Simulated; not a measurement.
# NbPO5 (P4/nmm): the host for defect calculations, part 2 of 3

Aim: the runs on the perfect crystal NbPO5 (P4/nmm) that a defect calculation needs first.

Plane-wave PAW DFT, PBEsol; single point of the host's primitive cell on a dense mesh (the session's first sound run).

So far: Starting point; Primitive cell on a dense mesh; Self-consistent run.

**4. Defect free supercell relaxed from its symmetric sites**

This cell, the one that will hold the defects, is built from the relaxed host. Its coarser k-points can move the atoms a little, so it is relaxed from the symmetric sites, as the reference for the test of stability.

This step: plane-wave PAW DFT, PBEsol; relaxation of the defect-free supercell from its symmetric sites.

pristine.symmetric/input.yaml reads:

```yaml
crystal:
  lattice:
    - [6.448344443, 6.448344443, 0.0]
    - [-6.448344443, 6.448344443, 0.0]
    - [0.0, 0.0, 8.1460782508]
  atoms:
    - { symbol: Nb, position: [0.25, 0.75, 0.1107069404] }
    - { symbol: Nb, position: [0.75, 0.25, 0.1107069404] }
    - { symbol: Nb, position: [0.25, 0.25, 0.3892930596] }
    - { symbol: Nb, position: [0.75, 0.75, 0.3892930596] }
    - { symbol: P, position: [0.0, 0.0, 0.25] }
    - { symbol: P, position: [0.5, 0.5, 0.25] }
    - { symbol: P, position: [0.0, 0.5, 0.25] }
    - { symbol: P, position: [0.5, 0.0, 0.25] }
    - { symbol: O, position: [0.4024581573, 0.4024581573, 0.3581523212] }
    - { symbol: O, position: [0.9024581573, 0.9024581573, 0.3581523212] }
    - { symbol: O, position: [0.0975418427, 0.0975418427, 0.3581523212] }
    - { symbol: O, position: [0.5975418427, 0.5975418427, 0.3581523212] }
    - { symbol: O, position: [0.25, 0.25, 0.1064494141] }
    - { symbol: O, position: [0.75, 0.75, 0.1064494141] }
    - { symbol: O, position: [0.25, 0.75, 0.3935505859] }
    - { symbol: O, position: [0.75, 0.25, 0.3935505859] }
    - { symbol: O, position: [0.0975418427, 0.4024581573, 0.3581523212] }
    - { symbol: O, position: [0.5975418427, 0.9024581573, 0.3581523212] }
    - { symbol: O, position: [0.4024581573, 0.0975418427, 0.3581523212] }
    - { symbol: O, position: [0.9024581573, 0.5975418427, 0.3581523212] }
    - { symbol: O, position: [0.0975418427, 0.9024581573, 0.1418476788] }
    - { symbol: O, position: [0.5975418427, 0.4024581573, 0.1418476788] }
    - { symbol: O, position: [0.4024581573, 0.9024581573, 0.1418476788] }
    - { symbol: O, position: [0.9024581573, 0.4024581573, 0.1418476788] }
    - { symbol: O, position: [0.0975418427, 0.5975418427, 0.1418476788] }
    - { symbol: O, position: [0.5975418427, 0.0975418427, 0.1418476788] }
    - { symbol: O, position: [0.4024581573, 0.5975418427, 0.1418476788] }
    - { symbol: O, position: [0.9024581573, 0.0975418427, 0.1418476788] }
    - { symbol: Nb, position: [0.25, 0.75, 0.6107069404] }
    - { symbol: Nb, position: [0.75, 0.25, 0.6107069404] }
    - { symbol: Nb, position: [0.25, 0.25, 0.8892930596] }
    - { symbol: Nb, position: [0.75, 0.75, 0.8892930596] }
    - { symbol: P, position: [0.0, 0.0, 0.75] }
    - { symbol: P, position: [0.5, 0.5, 0.75] }
    - { symbol: P, position: [0.0, 0.5, 0.75] }
    - { symbol: P, position: [0.5, 0.0, 0.75] }
    - { symbol: O, position: [0.4024581573, 0.4024581573, 0.8581523212] }
    - { symbol: O, position: [0.9024581573, 0.9024581573, 0.8581523212] }
    - { symbol: O, position: [0.0975418427, 0.0975418427, 0.8581523212] }
    - { symbol: O, position: [0.5975418427, 0.5975418427, 0.8581523212] }
    - { symbol: O, position: [0.25, 0.25, 0.6064494141] }
    - { symbol: O, position: [0.75, 0.75, 0.6064494141] }
    - { symbol: O, position: [0.25, 0.75, 0.8935505859] }
    - { symbol: O, position: [0.75, 0.25, 0.8935505859] }
    - { symbol: O, position: [0.0975418427, 0.4024581573, 0.8581523212] }
    - { symbol: O, position: [0.5975418427, 0.9024581573, 0.8581523212] }
    - { symbol: O, position: [0.4024581573, 0.0975418427, 0.8581523212] }
    - { symbol: O, position: [0.9024581573, 0.5975418427, 0.8581523212] }
    - { symbol: O, position: [0.0975418427, 0.9024581573, 0.6418476788] }
    - { symbol: O, position: [0.5975418427, 0.4024581573, 0.6418476788] }
    - { symbol: O, position: [0.4024581573, 0.9024581573, 0.6418476788] }
    - { symbol: O, position: [0.9024581573, 0.4024581573, 0.6418476788] }
    - { symbol: O, position: [0.0975418427, 0.5975418427, 0.6418476788] }
    - { symbol: O, position: [0.5975418427, 0.0975418427, 0.6418476788] }
    - { symbol: O, position: [0.4024581573, 0.5975418427, 0.6418476788] }
    - { symbol: O, position: [0.9024581573, 0.0975418427, 0.6418476788] }
basis:
  ecutwfc: 340
  xc_grid: 2
hamiltonian:
  xc: pbesol
kpoints:
  mp_grid: { grid: [1, 1, 1] }
scf:
  occupations: { method: fermi_dirac, width: 0.01 }
  max_iter: 80
output:
  forces: true
relax:
  f_tol: 0.01
  max_steps: 60
  escape_saddle: false
checkpoint:
  write: "../pristine.symmetric.run"
  compress: false
  write_wavefunctions: false
  write_every: 100000
```

Command:

```bash
$ dft run input.yaml --threads 4 --pin off --max-ram 7536MiB --backend cpu --events-out ev --progress --plain --runs-dir out
```

Numbers of over 12 decimals in the logs are rounded to 6 here.

Log:

```text
[... repeated set-up lines and file paths are left out, and long positions are rounded to six places ...]
[...]
Crystal: 56 atoms, lattice volume = 677.447 Å³
Basis set: ecut = 340 eV, 9617 PW (Γ), exchange–correlation on 120×120×100 points (8 copies of the dense FFT grid, shifted against one another)
Bands: 248, of which v1, the nominal top of the filled ones, is band 192 counted from 1 (191 counted from 0)
Symmetry: 64 space group operations
[...]
k-points: 1
[...]
SCF iter   1: F=—  HF=-64350.410273 eV  |F-HF|=—  |Δ(HF+E_count)|=         —  Δρ=1.87e-2  dr2=1.38e0  ethr=1.77e-3  ⟨swp⟩=6.0  Hψ=1134  notcnv=0  defer=18
[...]
SCF iter   7: F=-64350.080664 eV  HF=-64350.080663 eV  |F-HF|=1.07e-6  |Δ(HF+E_count)|=   2.02e-5  Δρ=1.39e-5  dr2=1.00e-6  ethr=6.51e-10  ⟨swp⟩=3.0  Hψ=934  notcnv=0
SCF 1 converged in 7 iterations: F = -64350.080664 eV  dr2 = 1.00e-6
[...]
relax step   1: F+E_penalty+E_count = -64350.08066358 eV  Δ(F+E_penalty+E_count) = +0.000e0 eV  max|allowed force component| = 5.798e-1 eV/Å  Δτ_max = 0.0000 Å  (7 SCF iters, dr2 threshold 2.50e-6 eV, accepted)
[... the SCF cycles and remarks between the steps are left out from here to the last step ...]
relax step   2: F+E_penalty+E_count = -64350.11200710 eV  Δ(F+E_penalty+E_count) = -3.134e-2 eV  max|allowed force component| = 3.165e-1 eV/Å  Δτ_max = 0.0048 Å  (4 SCF iters, dr2 threshold 2.10e-5 eV, accepted)
relax step   3: F+E_penalty+E_count = -64350.12443345 eV  Δ(F+E_penalty+E_count) = -1.243e-2 eV  max|allowed force component| = 2.388e-2 eV/Å  Δτ_max = 0.0081 Å  (5 SCF iters, dr2 threshold 6.26e-6 eV, accepted)
relax step   4: F+E_penalty+E_count = -64350.12475135 eV  Δ(F+E_penalty+E_count) = -3.179e-4 eV  max|allowed force component| = 1.302e-2 eV/Å  Δτ_max = 0.0009 Å  (5 SCF iters, accepted)
relax step   5: F+E_penalty+E_count = -64350.12472655 eV  Δ(F+E_penalty+E_count) = +2.480e-5 eV  max|allowed force component| = 2.881e-2 eV/Å  Δτ_max = 0.0011 Å  (6 SCF iters, rejected (line search))
SCF iter   1: F=—  HF=-64350.124810 eV  |F-HF|=—  |Δ(HF+E_count)|=         —  Δρ=1.78e-4  dr2=2.37e-4  ethr=3.10e-7  ⟨swp⟩=2.0  Hψ=462  notcnv=0  defer=46
[...]
SCF iter   6: F=-64350.124911 eV  HF=-64350.124911 eV  |F-HF|=2.54e-9  |Δ(HF+E_count)|=   1.26e-8  Δρ=9.84e-7  dr2=5.85e-9  ethr=2.60e-11  ⟨swp⟩=4.0  Hψ=642  notcnv=0
SCF 6 converged in 6 iterations: F = -64350.124911 eV  dr2 = 5.85e-9
relax step   6: F+E_penalty+E_count = -64350.12491128 eV  Δ(F+E_penalty+E_count) = -1.599e-4 eV  max|allowed force component| = 5.942e-3 eV/Å  Δτ_max = 0.0005 Å  (6 SCF iters, accepted)
SCF converged after 6 iterations
Free energy (F): -64350.124911 eV
[...]
Internal energy: -64350.124911 eV  (E = F + TS)
E sigma→0 (E₀):  -64350.124911 eV
Fermi energy:    7.238188 eV
[...]
--- Forces (eV/Å), atoms counted from 1 ---
  atom   1  Nb    -0.00000000     0.00000000    -0.00022240
  atom   2  Nb    -0.00000000     0.00000000    -0.00022240
  atom   3  Nb    -0.00000000    -0.00000000     0.00022240
  atom   4  Nb    -0.00000000    -0.00000000     0.00022240
  atom   5  P     -0.00000000     0.00000000    -0.00000000
  atom   6  P      0.00000000     0.00000000     0.00000000
  atom   7  P     -0.00000000    -0.00000000    -0.00000000
  atom   8  P     -0.00000000    -0.00000000     0.00000000
  atom   9  O      0.00000000    -0.00173082    -0.00594232
  atom  10  O      0.00000000    -0.00173082    -0.00594232
  atom  11  O      0.00000000     0.00173082    -0.00594232
  atom  12  O      0.00000000     0.00173082    -0.00594232
  atom  13  O      0.00000000    -0.00000000     0.00132493
  atom  14  O      0.00000000     0.00000000     0.00132493
  atom  15  O      0.00000000     0.00000000    -0.00132493
  atom  16  O      0.00000000     0.00000000    -0.00132493
  atom  17  O      0.00173082     0.00000000    -0.00594232
  atom  18  O      0.00173082    -0.00000000    -0.00594232
  atom  19  O     -0.00173082     0.00000000    -0.00594232
  atom  20  O     -0.00173082    -0.00000000    -0.00594232
  atom  21  O      0.00173082     0.00000000     0.00594232
  atom  22  O      0.00173082     0.00000000     0.00594232
  atom  23  O      0.00000000    -0.00173082     0.00594232
  atom  24  O      0.00000000    -0.00173082     0.00594232
  atom  25  O      0.00000000     0.00173082     0.00594232
  atom  26  O      0.00000000     0.00173082     0.00594232
  atom  27  O     -0.00173082    -0.00000000     0.00594232
  atom  28  O     -0.00173082     0.00000000     0.00594232
  atom  29  Nb    -0.00000000    -0.00000000    -0.00022240
  atom  30  Nb    -0.00000000     0.00000000    -0.00022240
  atom  31  Nb    -0.00000000    -0.00000000     0.00022240
  atom  32  Nb    -0.00000000    -0.00000000     0.00022240
  atom  33  P     -0.00000000    -0.00000000     0.00000000
  atom  34  P     -0.00000000     0.00000000     0.00000000
  atom  35  P     -0.00000000    -0.00000000    -0.00000000
  atom  36  P     -0.00000000    -0.00000000    -0.00000000
  atom  37  O      0.00000000    -0.00173082    -0.00594232
  atom  38  O      0.00000000    -0.00173082    -0.00594232
  atom  39  O      0.00000000     0.00173082    -0.00594232
  atom  40  O      0.00000000     0.00173082    -0.00594232
[...]
atom  45  O      0.00173082     0.00000000    -0.00594232
  atom  46  O      0.00173082    -0.00000000    -0.00594232
  atom  47  O     -0.00173082     0.00000000    -0.00594232
  atom  48  O     -0.00173082    -0.00000000    -0.00594232
  atom  49  O      0.00173082     0.00000000     0.00594232
  atom  50  O      0.00173082    -0.00000000     0.00594232
  atom  51  O      0.00000000    -0.00173082     0.00594232
  atom  52  O      0.00000000    -0.00173082     0.00594232
  atom  53  O      0.00000000     0.00173082     0.00594232
  atom  54  O      0.00000000     0.00173082     0.00594232
  atom  55  O     -0.00173082     0.00000000     0.00594232
  atom  56  O     -0.00173082     0.00000000     0.00594232
  max |Σ_I F_I| component: 1.13e-17 eV/Å
--- Relaxed structure (6 steps of the walk, 5 accepted, 0 SCFs on fresh bases) ---
  F+E_penalty+E_count = -64350.12491128 eV   max|allowed force component| = 5.942e-3 eV/Å
  atoms:
    - { symbol: Nb, position: [0.25, 0.75, 0.109278] }
    - { symbol: Nb, position: [0.75, 0.25, 0.109278] }
    - { symbol: Nb, position: [0.25, 0.25, 0.390722] }
    - { symbol: Nb, position: [0.75, 0.75, 0.390722] }
    - { symbol: P, position: [0, 0, 0.25] }
    - { symbol: P, position: [0.5, 0.5, 0.25] }
    - { symbol: P, position: [0.0, 0.5, 0.25] }
    - { symbol: P, position: [0.5, 0.0, 0.25] }
    - { symbol: O, position: [0.402366, 0.402366, 0.357878] }
    - { symbol: O, position: [0.902366, 0.902366, 0.357878] }
    - { symbol: O, position: [0.097634, 0.097634, 0.357878] }
    - { symbol: O, position: [0.597634, 0.597634, 0.357878] }
    - { symbol: O, position: [0.25, 0.25, 0.105569] }
    - { symbol: O, position: [0.75, 0.75, 0.105569] }
    - { symbol: O, position: [0.25, 0.75, 0.394431] }
    - { symbol: O, position: [0.75, 0.25, 0.394431] }
    - { symbol: O, position: [0.097634, 0.402366, 0.357878] }
    - { symbol: O, position: [0.597634, 0.902366, 0.357878] }
    - { symbol: O, position: [0.402366, 0.097634, 0.357878] }
    - { symbol: O, position: [0.902366, 0.597634, 0.357878] }
    - { symbol: O, position: [0.097634, 0.902366, 0.142122] }
    - { symbol: O, position: [0.597634, 0.402366, 0.142122] }
    - { symbol: O, position: [0.402366, 0.902366, 0.142122] }
    - { symbol: O, position: [0.902366, 0.402366, 0.142122] }
    - { symbol: O, position: [0.097634, 0.597634, 0.142122] }
    - { symbol: O, position: [0.597634, 0.097634, 0.142122] }
    - { symbol: O, position: [0.402366, 0.597634, 0.142122] }
    - { symbol: O, position: [0.902366, 0.097634, 0.142122] }
    - { symbol: Nb, position: [0.25, 0.75, 0.609278] }
    - { symbol: Nb, position: [0.75, 0.25, 0.609278] }
    - { symbol: Nb, position: [0.25, 0.25, 0.890722] }
    - { symbol: Nb, position: [0.75, 0.75, 0.890722] }
    - { symbol: P, position: [0, 0, 0.75] }
    - { symbol: P, position: [0.5, 0.5, 0.75] }
    - { symbol: P, position: [0.0, 0.5, 0.75] }
    - { symbol: P, position: [0.5, 0.0, 0.75] }
    - { symbol: O, position: [0.402366, 0.402366, 0.857878] }
    - { symbol: O, position: [0.902366, 0.902366, 0.857878] }
    - { symbol: O, position: [0.097634, 0.097634, 0.857878] }
    - { symbol: O, position: [0.597634, 0.597634, 0.857878] }
    - { symbol: O, position: [0.25, 0.25, 0.605569] }
    - { symbol: O, position: [0.75, 0.75, 0.605569] }
    - { symbol: O, position: [0.25, 0.75, 0.894431] }
    - { symbol: O, position: [0.75, 0.25, 0.894431] }
    - { symbol: O, position: [0.097634, 0.402366, 0.857878] }
    - { symbol: O, position: [0.597634, 0.902366, 0.857878] }
    - { symbol: O, position: [0.402366, 0.097634, 0.857878] }
    - { symbol: O, position: [0.902366, 0.597634, 0.857878] }
    - { symbol: O, position: [0.097634, 0.902366, 0.642122] }
    - { symbol: O, position: [0.597634, 0.402366, 0.642122] }
    - { symbol: O, position: [0.402366, 0.902366, 0.642122] }
    - { symbol: O, position: [0.902366, 0.402366, 0.642122] }
    - { symbol: O, position: [0.097634, 0.597634, 0.642122] }
    - { symbol: O, position: [0.597634, 0.097634, 0.642122] }
    - { symbol: O, position: [0.402366, 0.597634, 0.642122] }
    - { symbol: O, position: [0.902366, 0.097634, 0.642122] }
```

It took 11 s on 4 threads of Arm Neoverse V2, shared host; peak memory 0.71 GiB.

Step by step:

| step | energy less that of the first step (eV) | largest force component (eV/Å) |
| --- | --- | --- |
| 1 | 0.0000 | 0.5798 |
| 2 | -0.0313 | 0.3165 |
| 3 | -0.0438 | 0.0239 |
| 4 | -0.0441 | 0.0130 |
| 5 | -0.0441 | 0.0288 |
| 6 | -0.0442 | 0.0059 |

Relaxation step 5 was tried and not accepted.

The run keeps the 64 symmetry operations that it works with, so distortions that break them were not tested.

The atoms that moved most (Å):

| atom | dx | dy | dz | length |
| --- | --- | --- | --- | --- |
| Nb31 | 0.000 | 0.000 | 0.012 | 0.012 |
| Nb32 | 0.000 | 0.000 | 0.012 | 0.012 |
| Nb3 | 0.000 | 0.000 | 0.012 | 0.012 |
| Nb30 | 0.000 | 0.000 | -0.012 | 0.012 |
| Nb29 | 0.000 | 0.000 | -0.012 | 0.012 |
| Nb1 | 0.000 | 0.000 | -0.012 | 0.012 |
| Nb2 | 0.000 | 0.000 | -0.012 | 0.012 |
| Nb4 | 0.000 | 0.000 | 0.012 | 0.012 |

The relaxation ends 0.8 meV an atom lower, with a largest force component of 0.0059 eV/Å.

(Continued in part 3 of 3.)

[Logs are printed without paths, hosts, clocks, repeated set-up lines and the standing remarks that a program may print on its own settings, such as how far it seeks lower states.]

[Hosts, paths, dates, database ids (printed as entryN), source tags and the programs' standing remarks are cut or masked in the printed files.]

[Runs of the host that timed out are not shown.]

[For some hosts the program warned that the k-mesh of the response run may be too coarse for force constants and the static dielectric constant; such warnings are not always shown.]
